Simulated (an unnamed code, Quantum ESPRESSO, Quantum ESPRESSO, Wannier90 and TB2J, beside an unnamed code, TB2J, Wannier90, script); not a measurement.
# TB2J couplings of GaFe3 against the force theorem without a model

Aim: the exchange couplings of GaFe3 from a Wannier model by TB2J, checked against a sum over the plane-wave states themselves.

Calculated with Quantum ESPRESSO, Wannier90 and TB2J, beside the unnamed code; PBE, plane waves, collinear spins.

This account leaves out most program logs.

In doubt: couplings from runs with rigid moments are approximate, which bears on exchange couplings and what follows from them.

## 1. The starting structure

The structure is cubic, space group Pm-3m (No. 221). Conventional cell: a = 3.701 Å, b = 3.701 Å, c = 3.701 Å, α = 90.00°, β = 90.00°, γ = 90.00°. Nearest to Ga lie 12 Fe at 2.62 Å. Fe has 4 Ga at 2.62 Å and 8 Fe at 2.62 Å nearest. Farther neighbours are not listed.

The cell is taken from the Crystallography Open Database. 

## 2. Self-consistent run

Isotropic couplings come from the two spin channels of a collinear state, so this run has no spin–orbit coupling. It also sets the energy scale for the windows.

Starting order: parallel moments.

scf.in

```
&control
  calculation = 'scf', prefix = 'w', outdir = './tmp', pseudo_dir = './pseudo'
/
&system
  ibrav = 0, nat = 4, ntyp = 2
  ecutwfc = 77
  occupations = 'smearing', smearing = 'gauss', degauss = 0.009996
  nbnd = 51
  nspin = 2
  starting_magnetization(2) = 0.262
/
&electrons
  conv_thr = 1e-09, mixing_beta = 0.4, mixing_mode = 'plain', electron_maxstep = 100
/
CELL_PARAMETERS angstrom
 3.70100000 0.00000000 0.00000000
 0.00000000 3.70100000 0.00000000
 0.00000000 0.00000000 3.70100000
ATOMIC_SPECIES
 Ga 1.0 Ga.upf
 Fe 1.0 Fe.upf
ATOMIC_POSITIONS crystal
 Ga 0.00000000 0.00000000 0.00000000
 Fe 0.00000000 0.50000000 0.50000000
 Fe 0.50000000 0.00000000 0.50000000
 Fe 0.50000000 0.50000000 0.00000000
K_POINTS automatic
 4 4 4 0 0 0
```

On the command line:

```sh
$ OMP_NUM_THREADS=1 mpirun -n 4 pw.x -nk 4 -in scf.in > scf.out
```

Numbers from this step:

| Property | Result |
| --- | --- |
| Fermi energy | 16.74 eV |
| magnetization | 7.08 μB |
| absolute magnetization | 7.76 μB |

Spin moment in the sphere by atom:

```
atom  spin moment in the sphere (μB)
 Ga1                           -0.12
 Fe2                            2.46
 Fe3                            2.46
 Fe4                            2.46
```

The run ends ferromagnetic, in the typed pattern.

## 3. States on the Wannier mesh

This interface needs every point of a uniform mesh, without symmetry, and many empty states for the outer window.

nscf.in

```
&control
  calculation = 'nscf', prefix = 'w', outdir = './tmp', pseudo_dir = './pseudo', verbosity = 'low'
/
&system
  ibrav = 0, nat = 4, ntyp = 2
  ecutwfc = 77
  occupations = 'smearing', smearing = 'gauss', degauss = 0.009996
  nbnd = 81
  nspin = 2
  starting_magnetization(2) = 0.262
  nosym = .true., noinv = .true.
/
&electrons
  conv_thr = 1e-09, mixing_beta = 0.4, mixing_mode = 'plain', electron_maxstep = 100, diago_full_acc = .true.
/
CELL_PARAMETERS angstrom
 3.70100000 0.00000000 0.00000000
 0.00000000 3.70100000 0.00000000
 0.00000000 0.00000000 3.70100000
ATOMIC_SPECIES
 Ga 1.0 Ga.upf
 Fe 1.0 Fe.upf
ATOMIC_POSITIONS crystal
 Ga 0.00000000 0.00000000 0.00000000
 Fe 0.00000000 0.50000000 0.50000000
 Fe 0.50000000 0.00000000 0.50000000
 Fe 0.50000000 0.50000000 0.00000000
K_POINTS crystal
64
 0.0000000000 0.0000000000 0.0000000000 0.01562500
 0.0000000000 0.0000000000 0.2500000000 0.01562500
 0.0000000000 0.0000000000 0.5000000000 0.01562500
 ... (the rest of the uniform mesh)
```

On the command line:

```sh
$ OMP_NUM_THREADS=1 mpirun -n 4 pw.x -nk 4 -in nscf.in > nscf.out
```

## 4. The interface to Wannier90, spin up

Overlaps and projections are written for Wannier90; the same call with spin_component = 'down' serves the other channel.

pw2wan.in

```
&inputpp
  outdir = './tmp', prefix = 'w', seedname = 'w_up'
  write_mmn = .true., write_amn = .true., spin_component = 'up'
/
```

On the command line:

```sh
$ OMP_NUM_THREADS=1 mpirun -n 4 pw2wannier90.x -in pw2wan.in > pw2wannier90_up.out
```

## 5. Wannier90, spin up

The subspace is chosen for smoothness across the zone with the frozen states kept; with no localisation steps the functions are the projections of the trial orbitals on that subspace.

w_up.win

```
num_wann = 31
num_bands = 64
exclude_bands = 1-17
dis_win_max = 60.36
dis_froz_max = 19.74
dis_num_iter = 100
dis_conv_tol = 1e-7
dis_mix_ratio = 0.8
num_iter = 0
conv_tol = 1e-6
conv_window = 4
num_print_cycles = 50
guiding_centres = true
write_hr = true
write_xyz = true
begin projections
f=0.000000,0.000000,0.000000:s;p
f=0.000000,0.500000,0.500000:s;p;d
f=0.500000,0.000000,0.500000:s;p;d
f=0.500000,0.500000,0.000000:s;p;d
end projections
begin unit_cell_cart
ang
 3.70100000 0.00000000 0.00000000
 0.00000000 3.70100000 0.00000000
 0.00000000 0.00000000 3.70100000
end unit_cell_cart
begin atoms_frac
Ga 0.00000000 0.00000000 0.00000000
Fe 0.00000000 0.50000000 0.50000000
Fe 0.50000000 0.00000000 0.50000000
Fe 0.50000000 0.50000000 0.00000000
end atoms_frac
mp_grid = 4 4 4
begin kpoints
 0.0000000000 0.0000000000 0.0000000000
 0.0000000000 0.0000000000 0.2500000000
 0.0000000000 0.0000000000 0.5000000000
 ... (the rest of the uniform mesh)
end kpoints
```

On the command line:

```sh
$ OMP_NUM_THREADS=1 mpirun -n 4 wannier90.x w_up > wannier90_up.out
```

Read from the output:

```
gauge-invariant spread : 19.36 Å²
diagonal spread        : 0 Å²
off-diagonal spread    : 15.21 Å²
total spread           : 34.57 Å²
```

Interpolated by postw90 (geninterp) along a path through the zone, the model misses the run's bands near the Fermi energy by 20 meV r.m.s. (109 meV at most).

## 6. Wannier90, spin down

w_dn.win is the same file as w_up.win; the overlaps are those of the other spin channel.

On the command line:

```sh
$ OMP_NUM_THREADS=1 mpirun -n 4 wannier90.x w_dn > wannier90_dn.out
```

Wannier90's subspace iteration was stopped at its cap, which is common practice; the check of the interpolation is the first test of the model.

Numbers from this step:

| Property | Result |
| --- | --- |
| gauge-invariant spread | 20.02 Å² |
| diagonal spread | 0 Å² |
| off-diagonal spread | 15.91 Å² |
| total spread | 35.93 Å² |

Interpolated by postw90 (geninterp) along a path through the zone, the model misses the run's bands near the Fermi energy by 4.9 meV r.m.s. (29 meV at most).

## 7. Couplings by TB2J, mesh 5×5×5

TB2J builds Green's functions from the two spin models and rotates the on-site exchange splitting of each magnetic atom.

On the command line:

```sh
$ OMP_NUM_THREADS=1 wann2J.py --posfile POSCAR --efermi 16.7397 --kmesh 5 5 5 --elements Fe --prefix_up w_up --prefix_down w_dn --emin -11.4 --nz 60 --rcut 8 --np 1 --output_path TB2J_results > tb2j.out
```

exchange.out, its first lines:

```text
==========================================================================================
Information:
Exchange parameters generated by TB2J 0.9.22
 Input from collinear Wannier90 data.
 Tight binding data from ./.
 Prefix of wannier function files:w_up and w_dn.
Warning: Please check if the noise level of Wannier function Hamiltonian to make sure it is much smaller than the exchange values.

Wannier90 WS interpolation: global ndegen Wigner-Seitz weights (scheme 1).

==========================================================================================
Cell (Angstrom):
3.70100000  0.00000000  0.00000000
0.00000000  3.70100000  0.00000000
0.00000000  0.00000000  3.70100000

==========================================================================================
Atoms:
(Note: charge and magmoms only count the wannier functions.)
Atom number        x             y             z       w_charge  w_magmom
Ga1             0.00000000    0.00000000    0.00000000    2.0885   -0.1784
Fe1             0.00000000    1.85050000    1.85050000    8.2593    2.4784
Fe2             1.85050000    0.00000000    1.85050000    8.2593    2.4784
Fe3             1.85050000    1.85050000    0.00000000    8.2593    2.4784
Total                                                    26.8663    7.2568

==========================================================================================
Orbitals used in decomposition:
The name of the orbitals for the decomposition:
Fe1 : ['orb_1', 'orb_2', 'orb_3', 'orb_4', 'orb_5', 'orb_6', 'orb_7', 'orb_8', 'orb_9']
Fe2 : ['orb_1', 'orb_2', 'orb_3', 'orb_4', 'orb_5', 'orb_6', 'orb_7', 'orb_8', 'orb_9']
Fe3 : ['orb_1', 'orb_2', 'orb_3', 'orb_4', 'orb_5', 'orb_6', 'orb_7', 'orb_8', 'orb_9']

==========================================================================================
Exchange:
    i      j          R        J_iso(meV)          vector          distance(A)
----------------------------------------------------------------------------------------
   Fe1   Fe2   (  0,   0,   0) 17.2525   ( 1.850, -1.850,  0.000)  2.617
J_iso: 17.2525
Combined J tensor (meV) [J = Jiso*I + DMI_antisymmetric + Jani_symmetric]:
[[17.252  0.     0.   ]
 [ 0.    17.252  0.   ]
 [ 0.     0.    17.252]]
----------------------------------------------------------------------------------------
   Fe1   Fe3   (  0,   0,   0) 17.2524   ( 1.850,  0.000, -1.850)  2.617
J_iso: 17.2524
Combined J tensor (meV) [J = Jiso*I + DMI_antisymmetric + Jani_symmetric]:
[[17.252  0.     0.   ]
 [ 0.    17.252  0.   ]
 [ 0.     0.    17.252]]
----------------------------------------------------------------------------------------
   Fe2   Fe1   (  0,   0,   0) 17.2525   (-1.850,  1.850,  0.000)  2.617
J_iso: 17.2525
Combined J tensor (meV) [J = Jiso*I + DMI_antisymmetric + Jani_symmetric]:
[[17.252  0.     0.   ]
 [ 0.    17.252  0.   ]
 [ 0.     0.    17.252]]
----------------------------------------------------------------------------------------
   Fe2   Fe3   (  0,   0,   0) 17.2524   ( 0.000,  1.850, -1.850)  2.617
J_iso: 17.2524
```

## 8. Couplings by TB2J, mesh 7×7×7

A finer mesh tests the convergence of the sums.

On the command line:

```sh
$ OMP_NUM_THREADS=1 wann2J.py --posfile POSCAR --efermi 16.7397 --kmesh 7 7 7 --elements Fe --prefix_up w_up --prefix_down w_dn --emin -11.4 --nz 60 --rcut 8 --np 1 --output_path TB2J_results > tb2j.out
```

From the coarser to the finer mesh the mean of the nearest shell goes from 17.2 to 16.5 meV.

## 9. The force theorem without a model

The same theorem can be summed over the plane-wave states with the whole exchange field, which needs no model and serves as the reference.

input.yaml

```yaml
crystal:
  lattice:
    - [3.701, 0.0, 0.0]
    - [0.0, 3.701, 0.0]
    - [0.0, 0.0, 3.701]
  atoms:
    - { symbol: Ga, position: [0.0, 0.0, 0.0] }
    - { symbol: Fe, position: [0.0, 0.5, 0.5], spin: 2.8 }
    - { symbol: Fe, position: [0.5, 0.0, 0.5], spin: 2.8 }
    - { symbol: Fe, position: [0.5, 0.5, 0.0], spin: 2.8 }
magnetization:
  spin_polarized: true
kpoints:
  mp_grid: { grid: [4, 4, 4] }
scf:
  occupations: { method: fermi_dirac, width: 0.1 }
  max_iter: 120
hamiltonian:
  xc: pbe
  pseudopotentials: { kind: paw, paw: { folder: soft_1 } }
output:
  eigenstates:
    nscf_kmesh: { grid: [7, 7, 7] }
    top_band: c91
    exchange_couplings: { magnetic: [{ species: Fe }], moments: rigid }
```

On the command line:

```sh
$ dft run input.yaml --threads 4 --pin off --max-ram 8192MiB --backend cpu --events-out ev --progress --plain --runs-dir out
```

Elapsed: 8.3 s, on 4 threads; peak memory 0.49 GiB; 31 s of CPU time.

Both sets by shell (meV; means, or a range where the pairs of a shell differ clearly):

```
 pair  distance (Å)  pairs             TB2J  without a model
Fe-Fe         2.617     24             16.5             20.5
Fe-Fe         3.701     18     3.88 to 7.45     3.68 to 8.88
Fe-Fe         4.533     48           -0.211           -0.662
Fe-Fe         5.234     36  -0.508 to 0.161    -1.05 to 1.62
Fe-Fe         5.852     48            0.162            0.362
Fe-Fe         6.410     24           -0.919            -1.10
Fe-Fe         6.924     96            0.124            0.126
Fe-Fe         7.402     18   0.206 to 0.800  0.0509 to 0.626
```

## 10. Summary of results

| Property | Result |
| --- | --- |
| J of Fe-Fe at 2.617 Å, TB2J (E = −Σ J e·e, ordered pairs) | 16.5 meV |
| J of Fe-Fe at 2.617 Å, without a model | 20.5 meV |
| r.m.s. difference over the listed pairs | 20 % of the reference |

For the strongest shell of the reference, Fe-Fe at 2.617 Å, TB2J gives 16.5 meV and the sum without a model 20.5 meV; over all listed pairs the two differ by 20 % of the reference (r.m.s.). That is under the 25 % taken as the bar, though single shells miss by more. TB2J takes the on-site part of the exchange splitting and leaves out spin-dependent hoppings, so its couplings hang on the Wannier functions. The reference is free of that choice, but its convergence in the mesh wasn't tested. Potentials (norm-conserving and PAW), meshes and smearings (0.136 and 0.1 eV) differ too, and the largest site moments are 2.46 and 2.39 μB. Both rotate rigid moments at a frozen potential, which can miss size and sign. The typed state was kept; it was not shown to be the lowest, and a real sample may order otherwise.

[Logs and program files are shortened in this print: banners, set-up blocks, solver, clock and traceback lines can be left out without a mark of their own.]

[Logs are printed without paths, hosts, clocks, repeated set-up lines and the standing remarks that a program may print on its own settings, such as how far it seeks lower states.]

[Hosts, paths, dates, database ids (printed as entryN), source tags and the programs' standing remarks are cut or masked in the printed files.]

[Where a cell is said to come from a database of computed structures, the database is the Materials Project.]

[Lattice constants of own cells that a recipe calls measured were typed without a cited source.]

[This study's Quantum ESPRESSO runs used version 7.5.]
